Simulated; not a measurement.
**Bands, cutoff and cost in G0W0 for AlPO4 (I-4)**

How do accuracy and time trade against each other in G0W0 on AlPO4 (I-4)?

Calculated with an electronic-structure code; G0W0 on LDA, plane waves, PAW; PAW set soft_1.

Most raw output is cut from this account.

**1. The structure**

The structure is tetragonal, space group I-4 (No. 82). Conventional cell: a = 5.021 Å, b = 5.021 Å, c = 7.378 Å, α = 90.00°, β = 90.00°, γ = 90.00°. Nearest to Al lie 4 O at 1.73 Å. P has 4 O at 1.52 Å nearest. O has 1 P at 1.52 Å and 1 Al at 1.73 Å nearest. Farther neighbours and most contacts between anions are not listed.

The cell and positions are those that the Materials Project relaxed with its own functionals (PBE, PBE+U or r2SCAN), kept fixed.

**2. 121 empty bands, screening to 69 eV**

Now the one-shot GW correction: screening in the RPA, then the self-energy of the levels asked for. This step takes PAW set soft_1 files.

input.yaml reads:

```yaml
crystal:
  lattice:
    - [-2.5103561541, 2.5103561541, 3.6890807833]
    - [2.5103561541, -2.5103561541, 3.6890807833]
    - [2.5103561541, 2.5103561541, -3.6890807833]
  atoms:
    - { symbol: Al, position: [0.0, 0.0, 0.0] }
    - { symbol: P, position: [0.75, 0.25, 0.5] }
    - { symbol: O, position: [0.96197863, 0.59811174, 0.82492434] }
    - { symbol: O, position: [0.86294571, 0.03802137, 0.63613311] }
    - { symbol: O, position: [0.7731874, 0.13705429, 0.17507566] }
    - { symbol: O, position: [0.40188826, 0.2268126, 0.36386689] }
kpoints:
  mp_grid: { grid: [6, 6, 6] }
hamiltonian:
  xc: lda
  pseudopotentials: { kind: paw, paw: { folder: soft_1 }, xc_functional: pbe }
scf:
  occupations: { method: fixed }
gw:
  n_empty_bands: 121
  ecut_chi: 69
  qp_bands: [v2, c2]
  qp_kpoints: band_edges
  screening: { model: contour_deformation }
```

Started as:

```
dft run input.yaml --threads 2 --pin off --max-ram 73728MiB --backend cuda --events-out ev --progress --plain --runs-dir out --devices 1 --max-vram 13GiB
```

It took 80 s on 1 × NVIDIA H100 80GB HBM3 (shared by 6 runs) with 2 threads of AMD EPYC 7R13 (Zen 3), shared host; peak memory 1.3 GiB; 2.1 min of CPU time.

This step gave:

```yaml
bands_summed: 137
rpa_eps_infinity_on_this_mesh_eigenvalues: 2.104, 2.104, 2.113
plane_waves_in_the_screening_matrix: 121
q_points_in_the_mesh: 216
g0w0_gap_on_the_mesh: 8.620 eV
k_of_the_valence_top: 0, 0, 0
k_of_the_conduction_bottom: 0, 0, 0
starting_gap_on_the_mesh: 5.634 eV
z_at_the_valence_top: 0.8126
z_at_the_conduction_bottom: 0.8807
least_direct_g0w0_gap_on_the_computed_points: 8.620 eV
```

The gap on the mesh goes from 5.63 eV to 8.62 eV, a correction of +2.99 eV. Between the two edge states, bare exchange in place of the xc potential would open the gap by 10.27 eV, and correlation takes back 7.28 eV.

**3. 342 empty bands, screening to 138 eV**

Another rung: the empty bands reach about as high as the screening cutoff, so the two stay in balance.

input.yaml, as its differences from that of step 2:

```diff
@@ -20,4 +20,4 @@
 gw:
-  n_empty_bands: 121
-  ecut_chi: 69
+  n_empty_bands: 342
+  ecut_chi: 138
   qp_bands: [v2, c2]
```

The job ended after 4.8 min (1 × NVIDIA H100 80GB HBM3 (shared by 6 runs) with 2 threads; peak memory 2.3 GiB; 8.8 min of CPU time).

This step gave:

* bands summed: 358
* RPA ε∞ on this mesh (eigenvalues): 2.089, 2.089, 2.098
* plane waves in the screening matrix: 331
* q-points in the mesh: 216
* G0W0 gap on the mesh: 8.887 eV
* k of the valence top: 0, 0, 0
* k of the conduction bottom: 0, 0, 0
* starting gap on the mesh: 5.634 eV
* Z at the valence top: 0.8056
* Z at the conduction bottom: 0.8777
* least direct G0W0 gap on the computed points: 8.887 eV

Against the run with 6×6×6 mesh, 121 empty bands, screening to 69 eV, PAW set soft_1 files, the gap moves by +0.27 eV.

**4. 736 empty bands, screening to 230 eV**

input.yaml, as its differences from that of step 3:

```diff
@@ -20,4 +20,4 @@
 gw:
-  n_empty_bands: 342
-  ecut_chi: 138
+  n_empty_bands: 736
+  ecut_chi: 230.0
   qp_bands: [v2, c2]
```

The job ended after 16 min (1 × NVIDIA H100 80GB HBM3 (shared by 6 runs) with 2 threads; peak memory 5.7 GiB).

Numbers from this step:

| Item | Value |
| --- | --- |
| bands summed | 752 |
| RPA ε∞ on this mesh (eigenvalues) | 2.083, 2.083, 2.092 |
| plane waves in the screening matrix | 741 |
| G0W0 gap on the mesh | 9.044 eV |
| k of the valence top | 0, 0, 0 |
| k of the conduction bottom | 0, 0, 0 |
| starting gap on the mesh | 5.634 eV |
| least direct G0W0 gap on the computed points | 9.044 eV |

Against the run with 6×6×6 mesh, 342 empty bands, screening to 138 eV, PAW set soft_1 files, the gap moves by +0.16 eV.

**5. Changing the k mesh: 4×4×4 mesh, 342 empty bands, screening to 138 eV, PAW set soft_1 files**

A second mesh at equal bands and cutoff isolates the sampling error. Bands and cutoff differ from the step before, so it is read against an earlier run that matches them.

input.yaml, as its differences from that of step 4:

```diff
@@ -13,3 +13,3 @@
 kpoints:
-  mp_grid: { grid: [6, 6, 6] }
+  mp_grid: { grid: [4, 4, 4] }
 hamiltonian:
@@ -20,4 +20,4 @@
 gw:
-  n_empty_bands: 736
-  ecut_chi: 230.0
+  n_empty_bands: 342
+  ecut_chi: 138
   qp_bands: [v2, c2]
```

Wall time 43 s (1 × NVIDIA H100 80GB HBM3 (shared by 6 runs) with 2 threads); peak memory 1.5 GiB; 64 s of CPU time.

Numbers from this step:

- bands summed: 358
- RPA ε∞ on this mesh (eigenvalues): 2.089, 2.089, 2.098
- plane waves in the screening matrix: 331
- G0W0 gap on the mesh: 8.892 eV
- k of the valence top: 0, 0, 0
- k of the conduction bottom: 0, 0, 0
- starting gap on the mesh: 5.634 eV
- least direct G0W0 gap on the computed points: 8.892 eV

Against the run with 6×6×6 mesh, 342 empty bands, screening to 138 eV, PAW set soft_1 files, the gap moves by +0.005 eV.

**6. Changing the frequency model: 6×6×6 mesh, 342 empty bands, screening to 138 eV, plasmon pole, PAW set soft_1 files**

A plasmon pole stands in for the full frequency dependence of the screening; this run shows what that costs in accuracy.

input.yaml, as its differences from that of step 5:

```diff
@@ -13,3 +13,3 @@
 kpoints:
-  mp_grid: { grid: [4, 4, 4] }
+  mp_grid: { grid: [6, 6, 6] }
 hamiltonian:
@@ -24,2 +24,2 @@
   qp_kpoints: band_edges
-  screening: { model: contour_deformation }
+  screening: { model: godby_needs }
```

Wall time 5.3 min (1 × NVIDIA H100 80GB HBM3 (shared by 6 runs) with 2 threads); peak memory 3.9 GiB; 7.7 min of CPU time.

This step gave:

```
bands summed                                 : 358
plasmon-pole fit frequency                   : 21.78 eV
RPA ε∞ on this mesh (eigenvalues)            : 2.089, 2.089, 2.098
plane waves in the screening matrix          : 331
G0W0 gap on the mesh                         : 8.828 eV
k of the valence top                         : 0, 0, 0
k of the conduction bottom                   : 0, 0, 0
starting gap on the mesh                     : 5.634 eV
least direct G0W0 gap on the computed points : 8.828 eV
```

Against the run with 6×6×6 mesh, 342 empty bands, screening to 138 eV, PAW set soft_1 files, the gap moves by −0.06 eV.

**7. Changing the files: 6×6×6 mesh, 342 empty bands, screening to 138 eV, hard PAW files**

Other atomic data (hard PAW) test the pseudisation: the cutoff goes from 420 to 930 eV and the valence electrons from 32 to 40, which opens shells that were frozen.

This step: G0W0 on LDA, plane waves, PAW.

input.yaml, as its differences from that of step 6:

```diff
@@ -16,3 +16,3 @@
   xc: lda
-  pseudopotentials: { kind: paw, paw: { folder: soft_1 }, xc_functional: pbe }
+  pseudopotentials: { kind: paw, source: dft }
 scf:
@@ -24,2 +24,2 @@
   qp_kpoints: band_edges
-  screening: { model: godby_needs }
+  screening: { model: contour_deformation }
```

It took 5 min on 1 × NVIDIA H100 80GB HBM3 (shared by 6 runs) with 2 threads; peak memory 3.3 GiB.

Numbers from this step:

```yaml
bands_summed: 362
rpa_eps_infinity_on_this_mesh_eigenvalues: 2.096, 2.096, 2.105
plane_waves_in_the_screening_matrix: 331
g0w0_gap_on_the_mesh: 8.895 eV
k_of_the_valence_top: 0, 0, 0
k_of_the_conduction_bottom: 0, 0, 0
starting_gap_on_the_mesh: 5.638 eV
least_direct_g0w0_gap_on_the_computed_points: 8.895 eV
```

Against the run with 6×6×6 mesh, 342 empty bands, screening to 138 eV, PAW set soft_1 files, the gap moves by +0.008 eV.

**8. Side by side**

Times are wall times on 1 × NVIDIA H100 80GB HBM3 (shared by 6 runs) with 2 threads of AMD EPYC 7R13 (Zen 3), shared host, good to a factor of about two.

| mesh | files | frequency | bands summed | cutoff (eV) | start (eV) | G0W0 (eV) | time | host memory (GiB) |
| --- | --- | --- | --- | --- | --- | --- | --- | --- |
| 6×6×6 | PAW set soft_1 | contour deformation | 137 | 69 | 5.634 | 8.620 | 80 s | 1.3 |
| 6×6×6 | PAW set soft_1 | contour deformation | 358 | 138 | 5.634 | 8.887 | 4.8 min | 2.3 |
| 6×6×6 | PAW set soft_1 | contour deformation | 752 | 230 | 5.634 | 9.044 | 16 min | 5.7 |
| 4×4×4 | PAW set soft_1 | contour deformation | 358 | 138 | 5.634 | 8.892 | 43 s | 1.5 |
| 6×6×6 | PAW set soft_1 | plasmon pole | 358 | 138 | 5.634 | 8.828 | 5.3 min | 3.9 |
| 6×6×6 | hard PAW | contour deformation | 362 | 138 | 5.638 | 8.895 | 5 min | 3.3 |

How the two edges are built up, in eV (the quasiparticle level is the starting level plus Σx plus Σc less Vxc):

| run | edge | start | Σx | Σc | Vxc | Z | QP |
| --- | --- | --- | --- | --- | --- | --- | --- |
| 137 bands | valence top | 0.14 | -26.53 | 4.29 | -20.75 | 0.81 | -1.35 |
| 137 bands | conduction bottom | 5.78 | -6.03 | -3.00 | -10.53 | 0.88 | 7.27 |
| 358 bands | valence top | 0.14 | -26.53 | 3.99 | -20.75 | 0.81 | -1.65 |
| 358 bands | conduction bottom | 5.78 | -6.03 | -3.03 | -10.53 | 0.88 | 7.24 |
| 752 bands | valence top | 0.14 | -26.53 | 3.77 | -20.75 | 0.80 | -1.87 |
| 752 bands | conduction bottom | 5.78 | -6.03 | -3.10 | -10.53 | 0.88 | 7.18 |

**9. Results**

```json
{"137 bands, 69 eV": "8.620 eV", "358 bands, 138 eV": "8.887 eV", "752 bands, 230 eV": "9.044 eV", "estimated limit in bands and cutoff": "9.19 eV", "mesh and start": "6×6×6, LDA"}
```

What this shows: A line in one over the bands through the two highest rungs gives 9.19 eV, +0.14 eV from the top rung; the pair below gives 9.05 eV, so the estimate is still climbing. The rungs stand 0.57 eV (137 bands), 0.30 eV (358 bands) and 0.14 eV (752 bands) from it. From 137 to 752 bands the gap moves by +0.42 eV while the time grows 12-fold. Σc changes by −0.52 eV at the valence top and −0.10 eV at the conduction bottom, so the valence edge carries most of the change. On the 4×4×4 mesh in place of 6×6×6 the gap differs by +0.01 eV, of which +0.00 eV is already in the start. The plasmon-pole model gives −0.06 eV against contour deformation, 2 % of the correction, and saved no time in this program. Hard PAW files move the gap by +0.01 eV at equal bands and cutoff, +0.004 eV of it in the start.

[Paths, hosts, dates, memory and timing lines, banners, echoed tables and standing remarks are left out of the program output.]

[Logs are printed without paths, hosts, clocks, repeated set-up lines and the standing remarks that a program may print on its own settings, such as how far it seeks lower states.]

[Runs of the session that timed out or met a known fault of the program may be left out.]

[Cells called generated may have been cut or substituted from an entry of the Crystallography Open Database or the Materials Project.]

[Hosts, paths, dates, database ids (printed as entryN), source tags and the programs' standing remarks are cut or masked in the printed files.]
